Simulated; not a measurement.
# hypothetical NiOsPd2: which magnetic order is lowest, part 2 of 2

Does hypothetical NiOsPd2 prefer parallel or opposed moments?

Plane-wave spin-polarised DFT; first run at PBE; each input names its own settings.

So far: Starting point; Coarse relaxation; Relaxation. The relaxed cell has a = 3.803, c = 3.870 Å (conventional setting).

## 4. Run 1 (ferro +)

Level of this step: PBE; plane-wave spin-polarised DFT, collinear, default PAW files, self-consistent single point.

The first start has every moment pointing the same way.

Input file input.yaml:

```yaml
crystal:
  lattice:
    - [3.8027699, 0.0, 0.0]
    - [0.0, 3.8027699, 0.0]
    - [0.0, 0.0, 3.86991083]
  atoms:
    - { symbol: Os, position: [0.0, 0.0, 0.0] }
    - { symbol: Ni, position: [0.5, 0.5, 0.0], spin: 1.0 }
    - { symbol: Pd, position: [0.5, 0.0, 0.5] }
    - { symbol: Pd, position: [0.0, 0.5, 0.5] }
magnetization:
  spin_polarized: true
kpoints:
  mp_grid: { grid: [10, 10, 10] }
hamiltonian:
  xc: pbe
scf:
  occupations: { method: fermi_dirac, width: 0.15 }
  lower_state_search: "off"
checkpoint:
  write: ground.run
  compress: false
  write_wavefunctions: false
  write_every: 100000
output:
  write_density: true
  write_potential: true
  elf: true
  volumetric_format: npy
```

Started as:

```
> dft run input.yaml --threads 2 --pin off --max-ram 5120MiB --backend cpu --events-out ev --progress --plain --runs-dir out
```

Numbers of over 12 decimals in the logs are rounded to 6 here.

What it wrote:

```text
[...]
Crystal: 4 atoms, lattice volume = 55.963 Å³
Basis set: ecut = 420 eV, 1069 PW (Γ)
Bands: 44, of which v1, the nominal top of the filled ones, is band 35 counted from 1 (34 counted from 0)
Symmetry: 16 space group operations
[...]
k-points: 126 of 1000
[...]
Starting moments: Σ|m| = 1 μB on 1 of 4 sites
[...]
SCF iter   1: F=—  HF=-31182.588150 eV  |F-HF|=—  |Δ(HF+E_count)|=         —  Δρ=2.27e-1 (↑1.64e-1 ↓2.27e-1)  dr2=1.24e2  dr2_m=1.56e0  M=0.116 μB ∫|m|=0.135 μB  β_m=0.30  ethr=3.10e-3  ⟨swp⟩=5.4  Hψ=36535  notcnv=0  defer=43
[...]
SCF iter  26: F=-31168.846388 eV  HF=-31168.846388 eV  |F-HF|=2.55e-11  |Δ(HF+E_count)|=  6.18e-11  Δρ=1.83e-7 (↑1.43e-7 ↓1.83e-7)  dr2=2.91e-11  dr2_m=5.44e-12  M=-0.000 μB ∫|m|=0.000 μB  ethr=1.00e-12  ⟨swp⟩=1.0  Hψ=25963  notcnv=0
the search or the solves at the SCF's close seem to have found levels that the self-consistency loop had missed (the run counts 2). By its estimate they hold under 1e-12 electrons; where the run keeps them, the occupations were computed again with them
[...]
SCF 1 converged in 26 iterations: F = -31168.846388 eV  dr2 = 2.91e-11
[...]
SCF converged after 26 iterations
Magnetization: -0.0000 μB (35.0000 up, 35.0000 down)
Absolute magnetization: 0.0000 μB (∫|ρ↑−ρ↓|, with the PAW one-centre terms)
[...]
Per-site moments (μB) at R_I (Å): [(-4.115464588942953e-7, 1.109198), (-1.9394072905125134e-6, 1.109198), (3.462145161193328e-8, 1.109198), (3.4621452203381354e-8, 1.109198)]
Free energy (F): -31168.846388 eV
[...]
Internal energy: -31168.394147 eV  (E = F + TS)
E sigma→0 (E₀):  -31168.620267 eV
Entropy (-TS):   -0.452241 eV (-113.060 meV/atom)
Fermi energy:    20.602832 eV
[...]
--- Band table (eV; the first three rows and the last of 252) ---
  k-point 0 ↑: bands = [... 31 lower, 20.4148, 21.1878, 21.2866, 21.6360, 22.2171, 22.2171, 22.8518, 23.1852, ... 5 higher]
  k-point 1 ↑: bands = [... 31 lower, 20.4150, 21.0129, 21.1855, 21.6251, 21.6270, 21.6270, 22.3929, 23.9220, ... 5 higher]
  k-point 2 ↑: bands = [... 31 lower, 20.4155, 20.4719, 20.9039, 20.9039, 20.9343, 21.4549, 21.5979, 25.0815, ... 5 higher]
  k-point 125 ↓: bands = [... 31 lower, 20.5855, 20.5855, 20.6716, 20.9712, 21.0150, 21.1749, 21.1749, 21.2543, ... 5 higher]
```

The job ended after 44 s (2 threads of Arm Neoverse V1, shared host; peak memory 0.64 GiB).

The site moment vanishes on all atoms.

The run ends non-magnetic by the rule used here (no moment over 0.15 μB; the largest is 0.000).

Valence density in the ac plane at fractional y = 0.000, with atoms of Os and Pd within 0.2 Å of it. It is the smooth field of the valence electrons, not physical close to the nuclei.

Ten even steps from '0' (0 e/Å³) to '9' (14 e/Å³), each cell a mean:
```
54200000000135
43100000000023
11000000000001
00000000000000
00000134210000
00001478630000
00001599841000
00001489730000
00000245410000
00000011100000
00000000000000
32100000000012
54200000000134
55310000000145
```
Columns run along a (3.8 Å), rows up along c (3.9 Å). Atoms in or near the plane, at fractional coordinates: Os at (0.00, 0.00), Pd at (0.50, 0.50).

ELF in the ac plane at fractional y = 0.000, with atoms of Os and Pd within 0.2 Å of it. It is the smooth field of the valence electrons, not physical close to the nuclei.

Ten even steps from '0' (0.19) to '9' (0.68), each cell a mean:
```
68841100011698
99621100011379
65211100012135
21121133211211
11112466631111
00014654563000
00015631474000
00014643563000
01102566642011
11111245421111
54221111012124
98521100011269
79841100011598
27951100012696
```
Columns run along a (3.8 Å), rows up along c (3.9 Å). Atoms in or near the plane, at fractional coordinates: Os at (0.00, 0.00), Pd at (0.50, 0.50).

## 5. Start 2: antiferro q=(0,1/2,1/2) +−

Wavevectors q are in fractions of the reciprocal vectors of the first cell as typed.

Opposed moments come next; the k mesh has the same density, so that energies compare.

This order needs a doubled cell of 8 atoms.

input.yaml, the sections that differ from step 4:

```yaml
crystal:
  lattice:
    - [3.8027699, 0.0, 0.0]
    - [0.0, 7.6055398, 0.0]
    - [0.0, 3.8027699, 3.86991083]
  atoms:
    - { symbol: Os, position: [0.0, 0.0, 0.0] }
    - { symbol: Os, position: [0.0, 0.5, 0.0] }
    - { symbol: Ni, position: [0.5, 0.25, 0.0], spin: 1.0 }
    - { symbol: Ni, position: [0.5, 0.75, 0.0], spin: -1.0 }
    - { symbol: Pd, position: [0.5, 0.75, 0.5] }
    - { symbol: Pd, position: [0.5, 0.25, 0.5] }
    - { symbol: Pd, position: [0.0, 0.0, 0.5] }
    - { symbol: Pd, position: [0.0, 0.5, 0.5] }
kpoints:
  mp_grid: { grid: [10, 5, 10] }
# magnetization, hamiltonian, scf, checkpoint: as in step 4
# output: removed
```

What it wrote:

```text
[...]
Crystal: 8 atoms, lattice volume = 111.926 Å³
Basis set: ecut = 420 eV, 2153 PW (Γ)
Bands: 87, of which v1, the nominal top of the filled ones, is band 70 counted from 1 (69 counted from 0)
Symmetry: 8 space group operations
[...]
k-points: 108 of 500
[...]
Starting moments: Σ|m| = 2 μB on 2 of 8 sites
Starting magnetic order: antiferromagnet; a translation exchanges its spin sublattices: spin-degenerate at every k-point
[...]
SCF iter   1: F=—  HF=-62365.177349 eV  |F-HF|=—  |Δ(HF+E_count)|=         —  Δρ=1.98e-1 (↑1.98e-1 ↓1.98e-1)  dr2=2.48e2  dr2_m=3.12e0  M=0.000 μB ∫|m|=0.215 μB  β_m=0.30  ethr=3.10e-3  ⟨swp⟩=5.0  Hψ=30037  notcnv=0  defer=172
[...]
SCF iter  22: F=-62337.692774 eV  HF=-62337.692774 eV  |F-HF|=8.73e-9  |Δ(HF+E_count)|=   5.97e-9  Δρ=1.32e-6 (↑1.32e-6 ↓1.32e-6)  dr2=9.48e-9  dr2_m=1.25e-10  M=0.000 μB ∫|m|=0.000 μB  ethr=7.14e-11  ⟨swp⟩=2.0  Hψ=17466  notcnv=0
[...]
SCF 1 converged in 22 iterations: F = -62337.692774 eV  dr2 = 9.48e-9
[...]
SCF converged after 22 iterations
Magnetization: 0.0000 μB (70.0000 up, 70.0000 down)
Absolute magnetization: 0.0000 μB (∫|ρ↑−ρ↓|, with the PAW one-centre terms)
[...]
Per-site moments (μB) at R_I (Å): [(2.7403219679831685e-17, 1.109198), (-2.7402736016262753e-17, 1.109198), (-1.5940056340687124e-5, 1.109198), (1.5940056340687124e-5, 1.109198), (-2.4878327043004365e-16, 1.109198), (2.4878319799033847e-16, 1.109198), (1.4445170542953273e-17, 1.109198), (-1.4445158046782148e-17, 1.109198)]
Free energy (F): -62337.692774 eV
[...]
Internal energy: -62336.788291 eV  (E = F + TS)
E sigma→0 (E₀):  -62337.240532 eV
Entropy (-TS):   -0.904483 eV (-113.060 meV/atom)
Fermi energy:    20.602834 eV
[...]
```

The job ended after 66 s (2 threads; peak memory 1.3 GiB; 2.2 min of CPU time).

The site moment vanishes on all atoms.

The run ends non-magnetic by the rule used here (no moment over 0.15 μB; the largest is 0.000).

## 6. Outcome

```json
{
 "lowest state found": "non-magnetic",
 "starts that kept a moment": "0 of 2"
}
```

**Reading.** None of the 2 starts keeps a moment, so these runs find no magnetism at this level; orders in larger cells may still exist. The runs' energies spread over under 0.001 meV an atom. Over both relaxations the volume changed by -4.0 %. The shortest Ni–Ni distance went from 3.73 to 3.80 Å.

What this leaves open: Only free energies at a smearing of 0.15 eV are compared; with states at the Fermi level the differences shift at zero width. Only the starts of this study were tried; further patterns, canted and longer-period orders are not in the ranking. The program's own search for lower states was off in the run that this rests on. The compound is invented; its stability against other structures was not tested.

[Logs and program files are shortened in this print: banners, set-up blocks, solver, clock and traceback lines can be left out without a mark of their own.]

[Logs are printed without paths, hosts, clocks, repeated set-up lines and the standing remarks that a program may print on its own settings, such as how far it seeks lower states.]

[Hosts, paths, dates, database ids (printed as entryN), source tags and the programs' standing remarks are cut or masked in the printed files.]

[Where a cell is said to come from a database of computed structures, the database is the Materials Project.]
